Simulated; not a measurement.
# A convergence test on PPbS3 (P2_1/c): k mesh of the density

Wanted: the cheapest k mesh of the density that holds the LDA gap of PPbS3 (P2_1/c).

Main program and level: unnamed code; DFT, LDA, plane waves, PAW.

Most raw output is cut from this account.

### 1. The starting structure

It takes space group P2_1/c (No. 14, monoclinic). The conventional cell has a = 6.720 Å, b = 7.542 Å, c = 11.402 Å, α = 90.00°, β = 124.42°, γ = 90.00°. Nearest to P lie 3 S at 2.02 to 2.03 Å and 1 P at 2.23 Å. Nearest to Pb lie 8 S at 3.01 to 3.22 Å. Nearest to S lie 1 P at 2.02 Å and 3 Pb at 3.13 to 3.22 Å. Nearest to S lie 1 P at 2.03 Å and 3 Pb at 3.05 to 3.19 Å. Nearest to S lie 1 P at 2.02 Å and 2 Pb at 3.01 to 3.04 Å. Farther neighbours and most contacts between anions are not listed.

The cell and positions are those that the Materials Project relaxed with its own functionals (PBE, PBE+U or r2SCAN), kept fixed. Spin-orbit coupling is left out unless a step names it. The default PAW set here is soft_2. Its files were made with PBE.

### 2. k mesh of the density: 2×2×2

The input, input.yaml:

```yaml
crystal:
  lattice:
    - [6.7201288317, 0.0, 0.0]
    - [0.0, 7.54168117, 0.0]
    - [-6.4445218151, 0.0, 9.405765524]
  atoms:
    - { symbol: P, position: [0.37214592, 0.39146235, 0.93454498] }
    - { symbol: P, position: [0.37214592, 0.10853765, 0.43454498] }
    - { symbol: P, position: [0.62785408, 0.60853765, 0.06545502] }
    - { symbol: P, position: [0.62785408, 0.89146235, 0.56545502] }
    - { symbol: Pb, position: [0.28345885, 0.87921129, 0.74889523] }
    - { symbol: Pb, position: [0.71654115, 0.37921129, 0.75110477] }
    - { symbol: Pb, position: [0.71654115, 0.12078871, 0.25110477] }
    - { symbol: Pb, position: [0.28345885, 0.62078871, 0.24889523] }
    - { symbol: S, position: [0.77680233, 0.80977658, 0.46243223] }
    - { symbol: S, position: [0.41051231, 0.79992893, 0.05934958] }
    - { symbol: S, position: [0.41051231, 0.70007107, 0.55934958] }
    - { symbol: S, position: [0.22319767, 0.30977658, 0.03756777] }
    - { symbol: S, position: [0.1348319, 0.49586517, 0.74069272] }
    - { symbol: S, position: [0.1348319, 0.00413483, 0.24069272] }
    - { symbol: S, position: [0.58948769, 0.20007107, 0.94065042] }
    - { symbol: S, position: [0.22319767, 0.19022342, 0.53756777] }
    - { symbol: S, position: [0.8651681, 0.50413483, 0.25930728] }
    - { symbol: S, position: [0.58948769, 0.29992893, 0.44065042] }
    - { symbol: S, position: [0.8651681, 0.99586517, 0.75930728] }
    - { symbol: S, position: [0.77680233, 0.69022342, 0.96243223] }
kpoints:
  mp_grid: { grid: [2, 2, 2] }
  band_path:
    path:
      - [0.0, 0.0, 0.0]
      - [0.0, 0.5, 0.0]
      - [0.0, 0.5, 0.5]
      - [0.0, 0.0, 0.5]
      - [-0.5, 0.0, 0.5]
      - [-0.5, 0.5, 0.5]
      - [-0.5, 0.5, 0.0]
      - [-0.5, 0.0, 0.0]
      - [-0.15, 0.0, 0.15]
      - [-0.5, 0.3, 0.0]
      - [-0.5, 0.35, 0.0]
    npoints: 1
hamiltonian:
  xc: lda
scf:
  occupations: { method: fixed }
  n_extra_bands: 10
output:
  eigenvalues: true
```

Started as:

```bash
$ dft run input.yaml --threads 24 --pin off --max-ram 82944MiB --backend cuda --events-out ev --progress --plain --runs-dir out --devices 1 --max-vram 78GiB
```

Wall time 1.5 s (1 × NVIDIA GB200 (shared by 2 runs) with 24 threads of Arm Neoverse V2, shared host); peak memory 1.1 GiB; 4.2 s of CPU time.

This step gave:

| Property | Result |
| --- | --- |
| gap | 2.069 eV |
| valence top at | k = (-0.150, 0.000, 0.150) |
| conduction bottom at | k = (-0.500, 0.300, 0.000) |
| least direct gap | 2.221 eV |

The gap is indirect, with the least direct gap 0.15 eV higher.

### 3. k mesh of the density: 4×4×4 (the default)

Changes to input.yaml since step 2:

```diff
@@ -27,3 +27,3 @@
 kpoints:
-  mp_grid: { grid: [2, 2, 2] }
+  mp_grid: { grid: [4, 4, 4] }
   band_path:
@@ -34,10 +34,10 @@
       - [0.0, 0.0, 0.5]
+      - [0.0, 0.0, 0.0]
       - [-0.5, 0.0, 0.5]
       - [-0.5, 0.5, 0.5]
+      - [0.0, 0.5, 0.0]
       - [-0.5, 0.5, 0.0]
       - [-0.5, 0.0, 0.0]
-      - [-0.15, 0.0, 0.15]
-      - [-0.5, 0.3, 0.0]
-      - [-0.5, 0.35, 0.0]
-    npoints: 1
+      - [0.0, 0.0, 0.0]
+    npoints: 10
 hamiltonian:
@@ -45,3 +45,3 @@
 scf:
-  occupations: { method: fixed }
+  occupations: { method: fermi_dirac, width: 0.02 }
   n_extra_bands: 10
```

The job ended after 3.8 s (1 × NVIDIA GB200 (shared by 2 runs) with 24 threads; peak memory 1.2 GiB).

Numbers from this step:

```
gap                  : 2.071 eV
valence top at       : k = (-0.150, 0.000, 0.150)
conduction bottom at : k = (-0.500, 0.300, 0.000)
least direct gap     : 2.219 eV
```

The gap is 2.071 eV, +0.002 eV from the run before at this level.

### 4. k mesh of the density: 6×6×4

Changes to input.yaml since step 3:

```diff
@@ -27,3 +27,3 @@
 kpoints:
-  mp_grid: { grid: [4, 4, 4] }
+  mp_grid: { grid: [6, 6, 4] }
   band_path:
@@ -34,10 +34,10 @@
       - [0.0, 0.0, 0.5]
-      - [0.0, 0.0, 0.0]
       - [-0.5, 0.0, 0.5]
       - [-0.5, 0.5, 0.5]
-      - [0.0, 0.5, 0.0]
       - [-0.5, 0.5, 0.0]
       - [-0.5, 0.0, 0.0]
-      - [0.0, 0.0, 0.0]
-    npoints: 10
+      - [-0.15, 0.0, 0.15]
+      - [-0.5, 0.3, 0.0]
+      - [-0.5, 0.35, 0.0]
+    npoints: 1
 hamiltonian:
@@ -45,3 +45,3 @@
 scf:
-  occupations: { method: fermi_dirac, width: 0.02 }
+  occupations: { method: fixed }
   n_extra_bands: 10
```

It took 2.9 s on 1 × NVIDIA GB200 (shared by 2 runs) with 24 threads; peak memory 1.1 GiB.

Numbers from this step:

| Quantity | Value |
| --- | --- |
| gap | 2.069 eV |
| valence top at | k = (-0.150, 0.000, 0.150) |
| conduction bottom at | k = (-0.500, 0.333, 0.000) |
| least direct gap | 2.219 eV |

The gap is 2.069 eV, −0.001 eV from the run before at this level.

### 5. The series

Differences are against the last row; a negative gap means that bands overlap, and a run with a band path holds that path's time. Times are wall times on 1 × NVIDIA GB200 (shared by 2 runs) with 24 threads of Arm Neoverse V2, shared host, good to a factor of about two.

```tsv
k mesh of the density	gap (eV)	direct gap (eV)	gap error (eV)	energy error (meV/atom)	irreducible k	time
2×2×2	2.069	2.221	−0.001	+1.0	8	1.5 s
4×4×4	2.071	2.219	+0.001	+0.0	30	3.8 s
6×6×4	2.069	2.219	+0.000	+0.0	56	2.9 s
```

### 6. Results

```
2×2×2 : 2.069 eV
4×4×4 : 2.071 eV
6×6×4 : 2.069 eV
```

In words: The gap holds to 0.02 eV from 2×2×2 on, the cheapest setting tried. At 2×2×2 the gap is off by −0.001 eV and the energy by +1 meV/atom. The gap is read over the mesh and added points near the edges, so meshes differ mainly through the density and, for a hybrid, the exchange operator.

[Paths, hosts, dates, memory and timing lines, banners, echoed tables and standing remarks are left out of the program output.]

[Logs are printed without paths, hosts, clocks, repeated set-up lines and the standing remarks that a program may print on its own settings, such as how far it seeks lower states.]

[Runs of the session that timed out or met a known fault of the program may be left out.]

[Cells called generated may have been cut or substituted from an entry of the Crystallography Open Database or the Materials Project.]

[Hosts, paths, dates, database ids (printed as entryN), source tags and the programs' standing remarks are cut or masked in the printed files.]
